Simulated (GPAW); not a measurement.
# Angle-resolved view of bilayer GaS, part 4 of 4

Aim: the bands that angle-resolved photoemission would see on bilayer GaS, and the vacuum level.

GPAW 26.7.0; DFT, PBEsol, PAW datasets of GPAW, plane waves, scalar-relativistic.

So far, gap on the k-mesh (eV): step 2 (the crystal that the slab is cut from) 1.45.

## (5) Other settings

This step: DFT, PBEsol, PAW datasets of GPAW, plane waves, scalar-relativistic; changed: PW cutoff = 350, eigensolver = "rmm-diis" (GPAW 26.7.0).

Other settings are tried.

run.py

```python
import json
import numpy as np
from ase import Atoms
from ase.parallel import paropen
from gpaw import GPAW, PW, FermiDirac, Mixer, MixerDif, setup_paths

setup_paths.insert(0, '.')
atoms = Atoms(['S', 'Ga', 'Ga', 'S', 'S', 'Ga', 'Ga', 'S'],
              cell=[[3.585, 0.0, 0.0], [-1.7925, 3.104701, 0.0], [0.0, 0.0, 27.4]],
              scaled_positions=[[0.333334, 0.666666, 0.72624], [0.666666, 0.333334, 0.686135], [0.666666, 0.333334, 0.597035], [0.333334, 0.666666, 0.556983], [0.666666, 0.333334, 0.443017], [0.333334, 0.666666, 0.402965], [0.333334, 0.666666, 0.313865], [0.666666, 0.333334, 0.27376]],
              pbc=(True, True, True))
params = dict(mode=PW(350),
              xc='PBEsol',
              kpts={'size': (12, 12, 1), 'gamma': True},
              occupations=FermiDirac(0.02),
              nbands=-11,
              maxiter=200,
              txt='gs.txt',
              mixer=Mixer(0.05, 8, 80),
              eigensolver='rmm-diis')
atoms.calc = calc = GPAW(**params)
atoms.get_potential_energy()
ef = calc.get_fermi_level()
nk, ns = len(calc.get_ibz_k_points()), calc.get_number_of_spins()
out = dict(free=atoms.get_potential_energy(force_consistent=True), ef=ef, nel=calc.get_number_of_electrons(), cell=atoms.cell[:], frac=atoms.get_scaled_positions(wrap=False),
           eig=[[calc.get_eigenvalues(k, s) for k in range(nk)] for s in range(ns)], forces=atoms.get_forces(apply_constraint=False))
out['v'] = calc.get_electrostatic_potential().mean(axis=(0, 1))
dos = calc.dos(shift_fermi_level=False)
e = ef + np.arange(-30, 12, 0.05)
out['e'], out['dos'] = e - ef, dos.raw_dos(e, width=0.12)
with paropen('out.json', 'w') as f:
    json.dump(out, f, default=lambda a: a.tolist())
```

Run with:

```
$ gpaw-setup -f PBEsol S > setup.log
$ gpaw-setup -f PBEsol Ga > setup.log
$ OMP_NUM_THREADS=1 mpirun -n 4 gpaw python run.py > run.log
```

Numbers of over 12 decimals in the logs are rounded to 6 here.

What it wrote:

```text
__  _  _
 | _ |_)|_||  |
 |__||  | ||/\| - 26.7.0

units:  Angstrom and eV
cores:  4
OpenMP: True

Versions:

Paths:

Git-hashes:

OMP_NUM_THREADS: 1

Environment variables:
  GPAW_CPUPY:          False
  GPAW_DEBUG:          False
  GPAW_MPI_BACKEND:    cgpaw
  GPAW_MPI_OPTIONS:    None
  GPAW_NO_C_EXTENSION: False
  GPAW_NO_GPU_MPI:     False
  GPAW_TRACE:          False
  GPAW_USE_GPUS:       False

Input parameters:
  mode=PW(ecut=350.0),
  eigensolver=RMMDIIS(niter=1, diis_steps=1, max_buffer_mem=209715200, trial_step=None),
  kpts=MonkhorstPack(size=(12, 12, 1), gamma=True),
  maxiter=200,
  mixer=Pulay(name='pulay', nmaxold=8, beta=0.05, weight=80, sigma=0.015, g_ss=None),
  nbands=-11,
  occupations=Occupations(name='fermi-dirac', width=0.02, fixmagmom=False),
  xc=XC(name='PBEsol')

Diagonalizing LCAO Hamiltonian
Converting LCAO to pw mode

        S

           Ga

        S  Ga

        Ga S

        Ga

           S

Atoms  # Å, Bohr magnetons
|   | symbol |        x |        y |         z |    initial magnetic moments |
|---|--------|----------|----------|-----------|-----------------------------|
| 0 |      S | 0.000004 | 2.069799 | 19.898976 | ( 0.0000,  0.0000,  0.0000) |
| 1 |     Ga | 1.792496 | 1.034902 | 18.800099 | ( 0.0000,  0.0000,  0.0000) |
| 2 |     Ga | 1.792496 | 1.034902 | 16.358759 | ( 0.0000,  0.0000,  0.0000) |
| 3 |      S | 0.000004 | 2.069799 | 15.261334 | ( 0.0000,  0.0000,  0.0000) |
| 4 |      S | 1.792496 | 1.034902 | 12.138666 | ( 0.0000,  0.0000,  0.0000) |
| 5 |     Ga | 0.000004 | 2.069799 | 11.041241 | ( 0.0000,  0.0000,  0.0000) |
| 6 |     Ga | 0.000004 | 2.069799 |  8.599901 | ( 0.0000,  0.0000,  0.0000) |
| 7 |      S | 1.792496 | 1.034902 |  7.501024 | ( 0.0000,  0.0000,  0.0000) |

Unit cell  # Å
| periodic |         x |        y |         z |   lengths |     angles |
|----------|-----------|----------|-----------|-----------|------------|
|      yes |  3.585000 | 0.000000 |  0.000000 |  3.585000 |  90.000000 |
|      yes | -1.792500 | 3.104701 |  0.000000 |  3.585000 |  90.000000 |
|      yes |  0.000000 | 0.000000 | 27.400000 | 27.400000 | 120.000001 |

Number of symmetries: 2
Symmetry operations  # r_c * U_cc + t_c -> r_c
|   | kind |            matrix            |
|---|------|------------------------------|
| 0 |  E   |  1, 0, 0,  0, 1, 0,  0, 0, 1 |
| 1 |  i   | -1, 0, 0,  0,-1, 0,  0, 0,-1 |

BZ-sampling:
  Number of BZ points: 144
  Number of IBZ points: 74

  Monkhorst-Pack size: [12, 12, 1]
  Monkhorst-Pack shift: [0.041667, 0.041667, 0.0]

K-points  # in reciprocal-cell coordinates
|     |                                coordinates |     weight |
|-----|--------------------------------------------|------------|
|   0 | ( -0.00000000,  -0.00000000,   0.00000000) | 0.00694444 |
|   1 | ( -0.00000000,   0.08333333,   0.00000000) | 0.01388889 |
|   2 | ( -0.00000000,   0.16666667,   0.00000000) | 0.01388889 |
|   3 | ( -0.00000000,   0.25000000,   0.00000000) | 0.01388889 |
|   4 | ( -0.00000000,   0.33333333,   0.00000000) | 0.01388889 |
|   5 | ( -0.00000000,   0.41666667,   0.00000000) | 0.01388889 |
|   6 | ( -0.00000000,   0.50000000,   0.00000000) | 0.00694444 |
|   7 | (  0.08333333,  -0.41666667,   0.00000000) | 0.01388889 |
|   8 | (  0.08333333,  -0.33333333,   0.00000000) | 0.01388889 |
|   9 | (  0.08333333,  -0.25000000,   0.00000000) | 0.01388889 |
| ... |                                            |            |
|  73 | (  0.50000000,   0.50000000,   0.00000000) | 0.00694444 |

Plane wave coefficients: 4619
Cutoff: 350.0 eV

Spin-components: 1 (collinear spins)
Bands:           29
Projectors:      40
Spin-degeneracy: 2
Datatype:        complex128

  Storage: CPU
  Wave functions: 158_597_984 bytes (39_649_496 per core)
  Projectors: 147_660_192 bytes (36_915_048 per core)

Parallelization:
  kpt:    4
  domain: 1
  band:   1

Density:
  Valence electrons: 36.0
  Components: 1
  Grid points: [ 16  16 120]
  Charge: 0.0  # |e|

Potential:
  Grid points: [ 16  16 120]

species:
  S:
    name:    Sulfur
    Z:       16.0
    valence: 6
    core:    10
    charge:  0.0  # [|e|]
    compensation charges:
      type: gauss
      rc: 0.24  # [Å]
      lmax: 2
    cutoffs:
      filter: 1.77  # [Å]
      core: 1.66  # [Å]
    projectors
    | kind |    occ | energy [eV] | rcut [Å] |
    |------|--------|-------------|----------|
    |   3s |  2.000 |     -17.192 |    0.974 |
    |   3p |  4.000 |      -6.978 |    0.979 |
    |    s |        |      10.020 |    0.974 |
    |    p |        |      20.234 |    0.979 |
    |    d |        |       0.000 |    0.900 |

    Using partial waves for S as LCAO basis

  Ga:
    name:    Gallium
    Z:       31.0
    valence: 3
    core:    28
    charge:  0.0  # [|e|]
    compensation charges:
      type: gauss
      rc: 0.37  # [Å]
      lmax: 2
    cutoffs:
      filter: 2.06  # [Å]
      core: 4.17  # [Å]
    projectors
    | kind |    occ | energy [eV] | rcut [Å] |
    |------|--------|-------------|----------|
    |   4s |  2.000 |      -8.959 |    1.164 |
    |   4p |  1.000 |      -2.572 |    1.164 |
    |    s |        |      18.252 |    1.164 |
    |    p |        |      24.640 |    1.164 |
    |    d |        |       0.000 |    1.164 |

    Using partial waves for Ga as LCAO basis

Reference energy: -254738.538894  # eV

eigensolver:
  RMMDIIS
  Converge bands: occupied

density mixing:
  Pulay-Mixer
  Linear mixing parameters: 0.05
  Old densities: 8
  Fourier metric: weight=80, sigma=0.015

occupation numbers:
  Fermi-Dirac:
    width: 0.0200  # eV

poisson solver:
  ecut: 2800.0  # eV

xc functional:
  name: PBEsol with 2 nearest neighbor stencil

Initialization done in: 4.190 s

convergence criteria:
- Maximum [total energy] change in last 3 cyles: 0.0005 eV / valence electron
- Maximum integral of absolute [dens]ity change: 0.0001 electrons / valence electron
- Maximum integral of absolute [eigenst]ate change: 4e-08 eV^2 / valence electron
maximum number of iterations: 200

SCF iterations
|iter     |     time |      energy | eigst |  dens |
|---------|----------|-------------|-------|-------|
|iter:   1|       0s |  -32.139857 | +0.62 |       |
|iter:   2|       2s |  -36.243635 | -0.74 | -0.94 |
|iter:   3|       4s |  -36.163198 | -1.42 | -0.97 |
|iter:   4|       6s |  -35.843740 | -1.12 | -1.05 |
|iter:   5|       7s |  -35.873827 | -2.12 | -1.38 |
|iter:   6|       9s |  -35.889134 | -1.98 | -1.48 |
|iter:   7|      11s |  -35.890115c| -2.22 | -1.78 |
|iter:   8|      13s |  -35.872959c| -2.30 | -1.88 |
|iter:   9|      14s |  -35.880430c| -3.03 | -2.59 |
|iter:  10|      16s |  -35.878928c| -3.50 | -2.31 |
|iter:  11|      18s |  -35.878789c| -3.53 | -2.74 |
|iter:  12|      20s |  -35.878838c| -4.48 | -2.88 |
|iter:  13|      21s |  -35.878889c| -5.86 | -3.50 |
|iter:  14|      23s |  -35.878884c| -5.90 | -3.63 |
|iter:  15|      25s |  -35.878885c| -6.32 | -3.94 |
|iter:  16|      27s |  -35.878887c| -6.46 | -3.96 |
|iter:  17|      28s |  -35.878886c| -6.39 | -3.98 |
|iter:  18|      30s |  -35.878887c| -7.21 | -4.34c|
|iter:  19|      32s |  -35.878887c| -7.84c| -4.18c|

Converged in 19 steps
SCF loop duration: 33.025 s (1.738 s/step)
Energy contributions relative to reference atoms: (reference = -254738.538894)

Energy contributions:
  Kinetic:          75.808937
  Coulomb:         -68.686159
  Zero:              0.227169
  External:          0.000000
  Xc:              -43.228833
  Entropy:          -0.000000
  Spinorbit:         0.000000
  ----------------------------
  Free energy:     -35.878887
  Extrapolated:    -35.878887

dipole moment: (-0.000052, -0.000090, -0.000796)  # |e|*Ang

Fermi level: 0.530
Eigenvalues  # (at kpt = [-0.000, -0.000, 0.000])
| band index |      eig [eV] | occ [0-2] |
|------------|---------------|-----------|
|          0 |       -14.127 |     2.000 |
|        ... |               |           |
|         10 |        -1.453 |     2.000 |
|         11 |        -1.453 |     2.000 |
|         12 |        -1.394 |     2.000 |
|         13 |        -1.394 |     2.000 |
|         14 |        -1.352 |     2.000 |
|         15 |        -1.352 |     2.000 |
|         16 |        -1.110 |     2.000 |
|         17 |        -0.385 |     2.000 |
|         18 |         1.826 |     0.000 |
|         19 |         2.202 |     0.000 |
|         20 |         2.897 |     0.000 |
|         21 |         3.000 |     0.000 |
|         22 |         4.685 |     0.000 |
|         23 |         4.685 |     0.000 |
|         24 |         4.742 |     0.000 |
|         25 |         4.742 |     0.000 |
|        ... |               |           |
|         28 |         5.972 |     0.000 |

Gap: 2.002 eV
Transition (v -> c):
  (s=0, k=1, n=17, [-0.00, 0.08, 0.00]) -> (s=0, k=6, n=18, [-0.00, 0.50, 0.00])
Direct/indirect transitions are different
Direct gap: 2.211 eV
Transition at: (s=0, k=0, n=17, [-0.00, -0.00, 0.00])

Forces  # eV/Ang
|        x |        y |        z |
|----------|----------|----------|
| -0.00006 |  0.00003 |  0.03872 |  # S    0
|  0.00005 | -0.00003 |  0.00383 |  # Ga   1
|  0.00005 | -0.00003 |  0.01781 |  # Ga   2
| -0.00006 |  0.00003 | -0.01585 |  # S    3
|  0.00006 | -0.00003 |  0.01585 |  # S    4
| -0.00005 |  0.00003 | -0.01781 |  # Ga   5
| -0.00005 |  0.00003 | -0.00383 |  # Ga   6
|  0.00006 | -0.00003 | -0.03872 |  # S    7

Force computation time: 0.605  # s
```

Run time: 41 s. Hardware: 4 MPI ranks of Intel Xeon Platinum 8259CL at 2.50GHz (Skylake/Cascade Lake), shared host; 2.7 min of CPU time.

The run finished with changed settings (PW cutoff = 350 and eigensolver = "rmm-diis"); it serves as a test.

Side by side:

| quantity | this run | sound run | difference |
| --- | --- | --- | --- |
| free energy (eV) | -35.879 | -35.921 | 0.0421 |
| Fermi energy (eV) | 0.53040 | 0.53161 | -0.00121 |
| gap on the k-mesh (eV) | 2.0018 | 2.0015 | 2.9e-4 |
| ionisation potential, upper face (eV) | 5.9896 | 5.9894 | 2.0e-4 |
| ionisation potential, lower face (eV) | 5.9896 | 5.9894 | 2.0e-4 |

The two runs differ clearly in the free energy: -35.9 eV against -35.9 eV.

## (6) Results

```
ionisation potential          : 5.99 eV
electron affinity (Kohn–Sham) : 3.99 eV
```

**Reading.** The valence top of bilayer GaS lies 5.99 eV below the vacuum and the lowest empty level 3.99 eV. The gap on the path is indirect, from a point between K and Γ to M. The scalar-relativistic gap is 0.55 eV wider than in the crystal as given, the usual direction, since the bands that disperse along the stacking narrow in few sheets; relaxation of the sheet may add to it. The in-plane lattice is the parent's, not this functional's own, and band edges are sensitive to such strain. The affinity uses the Kohn–Sham gap, which is too small, so the true affinity is lower and the true ionisation potential usually higher.

[Logs are printed without paths, hosts, clocks, repeated set-up lines and the standing remarks that a program may print on its own settings, such as how far it seeks lower states.]

[Hosts, paths, dates, database ids (printed as entryN), source tags and the programs' standing remarks are cut or masked in the printed files.]

[Maps of the electrostatic potential energy from the unnamed code leave out the sawtooth potential of an applied field or a dipole correction, so their vacuum need not be flat; work functions include it.]
